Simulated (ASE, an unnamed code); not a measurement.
# NbH2(331) slab (72 atoms): cheaper and dearer calculations compared

Aim: see how far forces and energy of NbH2(331) slab (72 atoms) move when the settings change, and what each change costs. A setting counts as converged where the r.m.s. difference of forces stays under 1 % of the r.m.s. force.

Method: Kohn-Sham DFT, PBE, PAW (set soft_2), plane waves, in the unnamed code.

## (1) The structure

The cell holds 72 atoms: 24 Nb and 48 H. Cell: a = 9.680 Å, b = 7.215 Å, c = 21.851 Å, α = 90.0°, β = 90.0°, γ = 102.9°. It derives from NbH2 (fluorite-type). Fluorite-type NbH2 (a = 4.563 Å), (331) slab of 8 repeat layers, 3 x 1 surface cells, 14 Å of vacuum; atoms within 2.51 Å of the bottom held; not relaxed, displaced by a Gaussian of 0.02 Å. Vacuum lies along c.

## (2) Plane-wave single point

The first run fixes the reference, at a cutoff of 420 eV.

File input.yaml:

```yaml
crystal:
  lattice:
    - [9.67958, 0.0, 0.0]
    - [-1.61326, 7.03206, 0.0]
    - [0.0, 0.0, 21.85118]
  atoms:
    - { symbol: Nb, position: [0.00085, 0.9876, 0.33244] }
    - { symbol: H, position: [0.86088, 0.14494, 0.32145] }
    - { symbol: H, position: [0.80672, 0.83193, 0.34394] }
    - { symbol: Nb, position: [0.8925, 0.36143, 0.38133] }
    - { symbol: H, position: [0.7517, 0.51424, 0.3667] }
    - { symbol: H, position: [0.69944, 0.19786, 0.39247] }
    - { symbol: Nb, position: [0.7895, 0.724, 0.42848] }
    - { symbol: H, position: [0.98207, 0.88233, 0.41656] }
    - { symbol: H, position: [0.92532, 0.56893, 0.44032] }
    - { symbol: Nb, position: [0.68311, 0.09279, 0.47601] }
    - { symbol: H, position: [0.87791, 0.25011, 0.46346] }
    - { symbol: H, position: [0.82329, 0.93761, 0.48848] }
    - { symbol: Nb, position: [0.91003, 0.46251, 0.52461] }
    - { symbol: H, position: [0.77262, 0.62049, 0.51168] }
    - { symbol: H, position: [0.71951, 0.30552, 0.53501] }
    - { symbol: Nb, position: [0.80301, 0.82994, 0.57232] }
    - { symbol: H, position: [0.99886, 0.98173, 0.56034] }
    - { symbol: H, position: [0.94552, 0.67351, 0.58361] }
    - { symbol: Nb, position: [0.7005, 0.1944, 0.6194] }
    - { symbol: H, position: [0.8943, 0.35567, 0.60732] }
    - { symbol: H, position: [0.83848, 0.04173, 0.63184] }
    - { symbol: Nb, position: [0.92746, 0.56355, 0.66847] }
    - { symbol: H, position: [0.78631, 0.72629, 0.65513] }
    - { symbol: H, position: [0.73356, 0.41271, 0.68005] }
    - { symbol: Nb, position: [0.66641, 0.98848, 0.33159] }
    - { symbol: H, position: [0.52469, 0.14426, 0.32006] }
    - { symbol: H, position: [0.47077, 0.8309, 0.34299] }
    - { symbol: Nb, position: [0.55871, 0.35446, 0.37904] }
    - { symbol: H, position: [0.41907, 0.51683, 0.36768] }
    - { symbol: H, position: [0.36388, 0.19431, 0.39255] }
    - { symbol: Nb, position: [0.45435, 0.72195, 0.42761] }
    - { symbol: H, position: [0.64708, 0.88251, 0.41659] }
    - { symbol: H, position: [0.59741, 0.56963, 0.44074] }
    - { symbol: Nb, position: [0.35, 0.09576, 0.47462] }
    - { symbol: H, position: [0.54329, 0.25723, 0.4632] }
    - { symbol: H, position: [0.48849, 0.93296, 0.48834] }
    - { symbol: Nb, position: [0.57627, 0.46303, 0.52538] }
    - { symbol: H, position: [0.43911, 0.62282, 0.51379] }
    - { symbol: H, position: [0.3855, 0.30629, 0.53544] }
    - { symbol: Nb, position: [0.47218, 0.83384, 0.57282] }
    - { symbol: H, position: [0.66112, 0.98681, 0.56016] }
    - { symbol: H, position: [0.61025, 0.6744, 0.58359] }
    - { symbol: Nb, position: [0.36363, 0.19944, 0.61906] }
    - { symbol: H, position: [0.55751, 0.3559, 0.6061] }
    - { symbol: H, position: [0.51205, 0.04204, 0.62974] }
    - { symbol: Nb, position: [0.59433, 0.56782, 0.66734] }
    - { symbol: H, position: [0.45352, 0.72385, 0.65537] }
    - { symbol: H, position: [0.40383, 0.4106, 0.67769] }
    - { symbol: Nb, position: [0.33009, 0.98475, 0.33256] }
    - { symbol: H, position: [0.19389, 0.14843, 0.32113] }
    - { symbol: H, position: [0.13889, 0.83043, 0.34561] }
    - { symbol: Nb, position: [0.22776, 0.35681, 0.37997] }
    - { symbol: H, position: [0.08449, 0.5116, 0.36948] }
    - { symbol: H, position: [0.03667, 0.20014, 0.39097] }
    - { symbol: Nb, position: [0.11809, 0.72531, 0.42777] }
    - { symbol: H, position: [0.31762, 0.88763, 0.41677] }
    - { symbol: H, position: [0.26192, 0.56873, 0.43898] }
    - { symbol: Nb, position: [0.01507, 0.08919, 0.47656] }
    - { symbol: H, position: [0.21109, 0.25609, 0.46392] }
    - { symbol: H, position: [0.15777, 0.93478, 0.48863] }
    - { symbol: Nb, position: [0.24419, 0.45871, 0.52505] }
    - { symbol: H, position: [0.10235, 0.61924, 0.51323] }
    - { symbol: H, position: [0.05162, 0.30665, 0.535] }
    - { symbol: Nb, position: [0.14287, 0.83327, 0.5717] }
    - { symbol: H, position: [0.33008, 0.99007, 0.56133] }
    - { symbol: H, position: [0.27782, 0.66926, 0.58272] }
    - { symbol: Nb, position: [0.02941, 0.19579, 0.61865] }
    - { symbol: H, position: [0.22698, 0.3582, 0.60832] }
    - { symbol: H, position: [0.17381, 0.03636, 0.63272] }
    - { symbol: Nb, position: [0.26189, 0.56525, 0.66842] }
    - { symbol: H, position: [0.12273, 0.71981, 0.65659] }
    - { symbol: H, position: [0.0689, 0.40643, 0.67946] }
kpoints:
  mp_grid: { grid: [2, 2, 1] }
hamiltonian:
  xc: pbe
scf:
  occupations: { method: gaussian, width: 0.05 }
output:
  forces: true
  populations: intrinsic
  dos:
    method: { smearing: { sigma: 0.15 } }
    de: 0.1
    projected: { site_lists: { H: [H], Nb: [Nb] } }
  eigenvalues: true
  write_density: true
  write_potential: true
  volumetric_format: npy
  elf: true
```

Command:

```sh
$ dft run input.yaml --threads 4 --pin off --max-ram 8192MiB --backend cpu --events-out ev --progress --plain --runs-dir out
```

Numbers of over 12 decimals in the logs are rounded to 6 here.

Output:

```text
Engine: dft, aarch64-unknown-linux-gnu
Pseudopotentials: kind: paw
Pseudopotential: Nb, paw, valence charge 13, recommended cutoff 420 eV (normal), Nb.paw
Pseudopotential: H, paw, valence charge 1, recommended cutoff 420 eV (normal), H.paw
[... 5 lines on functional and potentials left out ...]
Crystal: 72 atoms, lattice volume = 1487.353 Å³
Basis set: ecut = 420 eV, 29019 PW (Γ), exchange–correlation on 144×100×300 points (8 copies of the dense FFT grid, shifted against one another)
Bands: 252, of which v1, the nominal top of the filled ones, is band 180 counted from 1 (179 counted from 0)
Symmetry: 1 space group operations
Space group: P1 (ITA 1), of the structure as read, at distance tolerance 1.1e-4 Å
k-points: 4
[... 5 lines on functional and potentials left out ...]
Initial density: superposition of atomic densities (neutral atoms: chi_scale 0, normalization atom), corrected by the library's trained network
Initial wavefunctions: pseudopotential atomic-orbital guess
Functional: x = pbe(κ = 0.804, μ = 0.219515), c = pbe(β = 0.066725)
SCF iter   1: F=—  HF=-110018.241932 eV  |F-HF|=—  |Δ(HF+E_count)|=         —  Δρ=5.57e-3  dr2=1.38e0  ethr=1.77e-3  ⟨swp⟩=8.0  Hψ=4369  notcnv=0  defer=103
preconditioner: auto → LDOS  [metal: Δε(μ)=0.035 eV  Ē_g=6.172 eV  σ=0.050 eV  W_gap=0.38  n_scr=260 (ndim 8)  ℏωp=12.5 eV  f_vac=0.532  D(μ)=30.82/eV (n_scr^D=170)  β→1.0]
SCF iter   2: F=—  HF=-110018.199801 eV  |F-HF|=—  |Δ(HF+E_count)|=   4.21e-2  Δρ=3.29e-3  dr2=4.26e-1  ethr=3.82e-4  ⟨swp⟩=2.0  Hψ=1373  notcnv=0  defer=253
SCF iter   3: F=—  HF=-110018.167977 eV  |F-HF|=—  |Δ(HF+E_count)|=   3.18e-2  Δρ=7.53e-4  dr2=2.33e-2  ethr=1.18e-4  ⟨swp⟩=2.0  Hψ=1017  notcnv=0  defer=253
SCF iter   4: F=—  HF=-110018.167822 eV  |F-HF|=—  |Δ(HF+E_count)|=   1.55e-4  Δρ=2.30e-4  dr2=2.18e-3  ethr=6.48e-6  ⟨swp⟩=2.2  Hψ=1107  notcnv=0  defer=253
SCF iter   5: F=—  HF=-110018.167861 eV  |F-HF|=—  |Δ(HF+E_count)|=   3.93e-5  Δρ=8.23e-5  dr2=2.91e-4  ethr=6.05e-7  ⟨swp⟩=2.8  Hψ=1091  notcnv=0  defer=253
SCF iter   6: F=—  HF=-110018.167902 eV  |F-HF|=—  |Δ(HF+E_count)|=   4.12e-5  Δρ=2.97e-5  dr2=3.72e-5  ethr=8.10e-8  ⟨swp⟩=2.0  Hψ=1011  notcnv=0  defer=253
SCF iter   7: F=—  HF=-110018.168861 eV  |F-HF|=—  |Δ(HF+E_count)|=   9.59e-4  Δρ=9.42e-6  dr2=2.55e-6  ethr=1.03e-8  ⟨swp⟩=2.0  Hψ=1319  notcnv=0  defer=253
SCF iter   8: F=—  HF=-110018.168862 eV  |F-HF|=—  |Δ(HF+E_count)|=   1.32e-6  Δρ=2.63e-6  dr2=2.08e-7  ethr=7.09e-10  ⟨swp⟩=2.2  Hψ=1043  notcnv=0  defer=253
SCF iter   9: F=-110018.168863 eV  HF=-110018.168863 eV  |F-HF|=4.39e-8  |Δ(HF+E_count)|=   7.21e-8  Δρ=1.08e-6  dr2=5.66e-8  ethr=2.78e-11  ⟨swp⟩=23.0  Hψ=8874  notcnv=0
SCF 1 converged in 9 iterations: F = -110018.168863 eV  dr2 = 5.66e-8
  greatest PAW one-centre occupation: 0.998 electrons in one spin orbital (limit 2), on the Nb atom at site 39 (counted from 0), in its partial waves of l = 0
WARN: The output density's exchange-correlation potential varies sharply where the density is thin. Do not read a vacuum level from v_tot or v_xc, or from such a field of the output density. On a cell that repeats whose density bears no net charge and no dipole along the vacuum's axis use v_es (v_loc + v_h of the components); [...]
SCF converged after 9 iterations
Free energy (F): -110018.168863 eV
Harris-Foulkes:  -110018.168863 eV  (|F-HF|=4.39e-8)
Internal energy: -110018.121065 eV  (E = F + TS)
E sigma→0 (E₀):  -110018.144964 eV
Entropy (-TS):   -0.047798 eV (-0.664 meV/atom)
Fermi energy:    3.482723 eV
--- Per-component energies (eV) ---
  E_band       = -6599.243166
  E_kinetic    = 10099.909191
  E_local      = -258144.971913  (includes V_loc(G=0)·N_el)
  E_nonlocal   = 2940.664507
  E_hartree    = 123382.494925
  E_xc         = -4636.102040
  E_vxc        = -5659.275621  (∫ρ·V_xc dr)
  E_paw        = -73782.477398  (= ΣΔE_a)
  E_vpaw       = -2600.538728  (= ΣTr[D̂ρ^β])
  E_aug_tail   = -0.058927  (compensation charges beyond the density's cutoff)
  E_ewald      = 90122.420589
  E_smearing   = -0.047798  (= −TS)
  E_closure    = -0.000000  (closes the sum)
  Σ components = -110018.168863   (vs F -110018.168863, Δ=0.00e0)
--- Forces (eV/Å), atoms counted from 1 ---
  atom   1  Nb    -0.06296571     1.00034600     1.94714967
  atom   2  H     -0.08432876     0.14222639    -0.54812910
  atom   3  H      0.03737255    -0.06373448    -0.38327736
  atom   4  Nb     0.11942119    -1.44302840     0.70804755
  atom   5  H     -0.01649047     0.00015205    -0.21328870
  atom   6  H      0.00758802    -0.09664459    -0.39158913
  atom   7  Nb    -0.33026036     0.16470909    -0.20111669
  atom   8  H     -0.10334683     0.10242856    -0.29665142
  atom   9  H      0.16482141    -0.04192949     0.03049070
  atom  10  Nb    -0.21738445     0.30636533    -0.31955197
  atom  11  H     -0.08264855     0.11214572    -0.10479649
  atom  12  H     -0.03725768    -0.14702958    -0.06514983
  atom  13  Nb     0.15196859    -0.31850368     0.08901593
  atom  14  H     -0.13551075     0.04222642     0.13988064
[...]
atom  71  H     -0.14290237     0.13790959     0.34010779
  atom  72  H     -0.06135931    -0.08605177     0.55627829
  max |Σ_I F_I| component: 6.84e-5 eV/Å
--- Band table (eV) ---
  k-point 0: bands = ["-51.9087", "-51.8967", "-51.8854", "-51.8781", [... 236 levels ...], "7.0854", "7.1443", "7.1759", "7.3737", "7.3763", "7.4182", "7.6305", "7.6962", "7.8408", "7.8549", "7.9398", "8.1692"]
[...]
--- intrinsic populations: 72 sites ---
  site symbol       q [e]
     0     Nb     12.6884
     1      H      1.1770
     2      H      1.1635
[...]
71      H      1.1751
  spilling = -0.000000 (of n_electrons = 360.000000)
```

Run time: 52 s. Hardware: 4 threads of Arm Neoverse V2, shared host; peak memory 6.2 GiB.

In the SCF lines HF is the Harris–Foulkes energy and dr2 the Hartree energy of the density residual, in eV; the loop may stop once dr2 is under the threshold and the program's other checks hold. Hψ counts applications of the Hamiltonian.

The program notes that the exchange-correlation potential is rough where the density is thin.

Read from the output:

```yaml
free_energy: -110018.1689 eV
free_energy_per_atom: -1528.0301 eV/atom
scf_cycles: 9
r_m_s_force_component: 0.4966 eV/Å
longest_force: 2.308 eV/Å
fermi_energy: 3.483 eV
levels_partly_filled_by_over_2_per_cent: 10
potential_in_mid_vacuum_over_the_fermi_level: 3.715 eV
potential_4p5_a_over_the_upper_face: 3.717 eV
potential_4p5_a_under_the_lower_face: 3.712 eV
```

The r.m.s. force component of 0.50 eV/Å sets the scale for the differences below.

## (3) Own harder PAW set (800 eV)

The potentials are swapped, which tests an error that a higher cutoff doesn't remove. Both sets freeze the same number of core electrons. Besides, the cutoff goes from 420 to 800 eV.

This step: Kohn-Sham DFT, PBE, PAW (dft set), plane waves (unnamed code).

input.yaml, the sections that differ from step 2:

```yaml
hamiltonian:
  xc: pbe
  pseudopotentials: { kind: paw, source: dft }
output:
  forces: true
  populations: true
  dos:
    method: { smearing: { sigma: 0.15 } }
    de: 0.1
    projected: { site_lists: { H: [H], Nb: [Nb] } }
  eigenvalues: true
# crystal, kpoints, scf: as in step 2
```

Output:

```text
[...]
Crystal: 72 atoms, lattice volume = 1487.353 Å³
Basis set: ecut = 800 eV, 76467 PW (Γ), exchange–correlation on 180×144×432 points (8 copies of the dense FFT grid, shifted against one another)
Bands: 252, of which v1, the nominal top of the filled ones, is band 180 counted from 1 (179 counted from 0)
Symmetry: 1 space group operations
[...]
k-points: 4
[...]
SCF iter   1: F=—  HF=-110288.953588 eV  |F-HF|=—  |Δ(HF+E_count)|=         —  Δρ=7.70e-2  dr2=1.77e2  ethr=3.10e-3  ⟨swp⟩=9.0  Hψ=5371  notcnv=0  defer=28
[...]
SCF iter  10: F=—  HF=-110245.210488 eV  |F-HF|=—  |Δ(HF+E_count)|=   4.01e-7  Δρ=3.04e-6  dr2=2.71e-7  ethr=7.61e-10  ⟨swp⟩=2.0  Hψ=1100  notcnv=0  defer=252
SCF iter  11: F=-110245.210488 eV  HF=-110245.210488 eV  |F-HF|=2.48e-8  |Δ(HF+E_count)|=   1.05e-8  Δρ=9.69e-7  dr2=3.23e-8  ethr=2.78e-11  ⟨swp⟩=18.5  Hψ=6976  notcnv=0
SCF 1 converged in 11 iterations: F = -110245.210488 eV  dr2 = 3.23e-8
[...]
SCF converged after 11 iterations
the last check of whether an eigenvalue changes by more than its tolerance under the output density was not made (no_room)
Free energy (F): -110245.210488 eV
[...]
Internal energy: -110245.162713 eV  (E = F + TS)
E sigma→0 (E₀):  -110245.186601 eV
Entropy (-TS):   -0.047775 eV (-0.664 meV/atom)
Fermi energy:    3.516226 eV
[...]
Σ components = -110245.210488   (vs F -110245.210488, Δ=0.00e0)
--- Forces (eV/Å), atoms counted from 1 ---
  atom   1  Nb    -0.06301892     1.00051768     1.94792262
  atom   2  H     -0.08434841     0.14210256    -0.54733602
  atom   3  H      0.03746393    -0.06338980    -0.38255678
  atom   4  Nb     0.11959864    -1.44379695     0.70860507
[...]
atom  72  H     -0.06134096    -0.08586392     0.55548186
  max |Σ_I F_I| component: 9.13e-5 eV/Å
--- Band table (eV) ---
[...]
--- Löwdin populations: 72 sites ---
  site symbol       q [e]
     0     Nb     12.6449
     1      H      1.1670
     2      H      1.1538
[...]
71      H      1.1648
  spilling = 0.003984 (of n_electrons = 360.000000)
```

It took 3.4 min on 4 threads; peak memory 7.2 GiB.

The program notes that it cut back its work space to fit the memory limit.

Keys that differ from the reference: hamiltonian.pseudopotentials.kind = "paw" and hamiltonian.pseudopotentials.source = "dft".

Forces differ from the reference by 0.37 meV/Å r.m.s., 0.074 % of their size. It took 3.4 min and 11 cycles; the reference's time can't be set against it, since the two runs asked for unlike analyses.

## (4) Cutoff 200 eV

A lower cutoff means fewer plane waves; the question is what that does to the forces. It goes from 420 to 200 eV.

This step: Kohn-Sham DFT, PBE, PAW (set soft_2), plane waves (unnamed code).

input.yaml, the sections that differ from step 3:

```yaml
hamiltonian:
  xc: pbe
output:
  forces: true
  populations: intrinsic
  dos:
    method: { smearing: { sigma: 0.08 } }
    de: 0.1
    projected: { site_lists: { H: [H], Nb: [Nb] } }
  eigenvalues: true
basis:
  ecutwfc: "200 eV"
# crystal, kpoints, scf: as in step 3
```

Output:

```text
Warning: basis.ecutwfc = 200 eV is below the records' recommended 420 eV, and the density's cutoff is lower with it unless basis.ecutrho_ratio is high enough to keep the records' density cutoff: compare with a run at a higher cutoff
[...]
Crystal: 72 atoms, lattice volume = 1487.353 Å³
Basis set: ecut = 200 eV, 9585 PW (Γ), exchange–correlation on 90×72×216 points (8 copies of the dense FFT grid, shifted against one another)
Bands: 252, of which v1, the nominal top of the filled ones, is band 180 counted from 1 (179 counted from 0)
Symmetry: 1 space group operations
[...]
k-points: 4
[...]
SCF iter   1: F=—  HF=-109961.369101 eV  |F-HF|=—  |Δ(HF+E_count)|=         —  Δρ=2.99e-2  dr2=7.00e0  ethr=1.77e-3  ⟨swp⟩=7.0  Hψ=4291  notcnv=0  defer=115
[...]
SCF iter   9: F=-109959.415275 eV  HF=-109959.415275 eV  |F-HF|=2.08e-7  |Δ(HF+E_count)|=   1.31e-6  Δρ=2.30e-6  dr2=9.80e-8  ethr=2.78e-11  ⟨swp⟩=15.2  Hψ=6188  notcnv=0
SCF 1 converged in 9 iterations: F = -109959.415275 eV  dr2 = 9.80e-8
[...]
SCF converged after 9 iterations
Free energy (F): -109959.415275 eV
[...]
Internal energy: -109959.367764 eV  (E = F + TS)
E sigma→0 (E₀):  -109959.391520 eV
Entropy (-TS):   -0.047511 eV (-0.660 meV/atom)
Fermi energy:    3.480403 eV
[...]
--- Forces (eV/Å), atoms counted from 1 ---
  atom   1  Nb    -0.12790780     1.19342162     2.39144899
  atom   2  H     -0.09285129     0.13828929    -0.50594929
  atom   3  H      0.04163247    -0.03298976    -0.35179624
  atom   4  Nb     0.15571115    -1.78417775     0.89359452
  atom   5  H     -0.02393146    -0.00560599    -0.16552468
  atom   6  H      0.00888205    -0.11107819    -0.42559339
  atom   7  Nb    -0.46916364     0.26498220    -0.10986157
  atom   8  H     -0.12062330     0.11392854    -0.33100187
  atom   9  H      0.19179430    -0.04939148     0.04626268
  atom  10  Nb    -0.26679025     0.36136686    -0.39056714
  atom  11  H     -0.09111579     0.12867895    -0.10529501
  atom  12  H     -0.04689192    -0.16768685    -0.06898184
  atom  13  Nb     0.17994034    -0.36288656     0.12063629
  atom  14  H     -0.15336395     0.04344736     0.15618732
[...]
atom  71  H     -0.16287633     0.11849531     0.30089207
  atom  72  H     -0.06623009    -0.07314026     0.51949332
  max |Σ_I F_I| component: 2.18e-4 eV/Å
--- Band table (eV) ---
[...]
--- intrinsic populations: 72 sites ---
  site symbol       q [e]
     0     Nb     12.7043
     1      H      1.1678
     2      H      1.1541
[...]
71      H      1.1658
  spilling = 0.000000 (of n_electrons = 360.000000)
```

The job ended after 20 s (4 threads; peak memory 2.4 GiB).

The program notes that the cutoff lies under the one recommended for these potentials.

Forces differ from the reference by 111 meV/Å r.m.s., 22 % of their size, far over a tolerance of 1 %; the energy by +816 meV/atom. The setting is coarser than the default on purpose.

[end of part 1 of 3]

[Logs are printed without paths, hosts, clocks, repeated set-up lines and the standing remarks that a program may print on its own settings, such as how far it seeks lower states.]

[Hosts, paths, dates, database ids (printed as entryN), source tags and the programs' standing remarks are cut or masked in the printed files.]
